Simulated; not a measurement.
Computed results, one entry a study.

**Lattice dynamics of Na (Im-3m, 1 atom in the cell)**

Symmetry: Im-3m, No. 229, cubic system. The conventional cell has a = 4.196 Å, b = 4.196 Å, c = 4.196 Å, α = 90.00°, β = 90.00°, γ = 90.00°. Na has 8 Na at 3.63 Å nearest.

| Quantity | Value |
| --- | --- |
| method | DFT PBE, scalar-relativistic, plane waves, PAW |
| program | unnamed code |
| settings of one run | cutoff 420 eV, 16×16×16 k-mesh, 4×4×4 q-mesh, Methfessel-Paxton occupations, smearing width 0.2 eV |
| cost | 4 runs, 1.9 min in all on 4 threads of Arm Neoverse V1, shared host (the runs of this entry) |
| notes | The database entry behind the starting cell differs from later determinations by our own check (0.1 to 0.3 % short, probably kX units). With no gap, or one that is small against the smearing, the frequencies hang on the k mesh and the smearing, most of all near Kohn anomalies. These are harmonic frequencies at zero temperature: anharmonic shifts, linewidths and thermal expansion are left out. |
| space group after relaxation (within 0.01 Å) | Im-3m |
| volume per atom | 36.9 Å³ |
| electronic character | no gap on this mesh |
| lowest mode on the q mesh (acoustic modes at Γ apart) | 20.1 cm⁻¹ |
| highest frequency on the path or at a solved wavevector | 128 cm⁻¹ |
| zero-point energy per atom | 16.0 meV |
| heat capacity at 300 K | 24.6 J/(mol atoms K) |
| vibrational entropy at 300 K | 49.3 J/(mol atoms K) |
| Debye temperature (second moment) | 169 K |
| imaginary modes on the 4×4×4 q mesh | none |

The structure is a minimum as far as tested: no mode is imaginary at the 8 irreducible wavevectors of the 4×4×4 mesh, and the softest away from the acoustic zeros lies at 20 cm⁻¹. With no gap, or one that is small against the smearing, the frequencies hang on the k mesh and the smearing, most of all near Kohn anomalies.

[Hosts, paths, dates, database ids (printed as entryN), source tags and the programs' standing remarks are cut or masked in the printed files.]
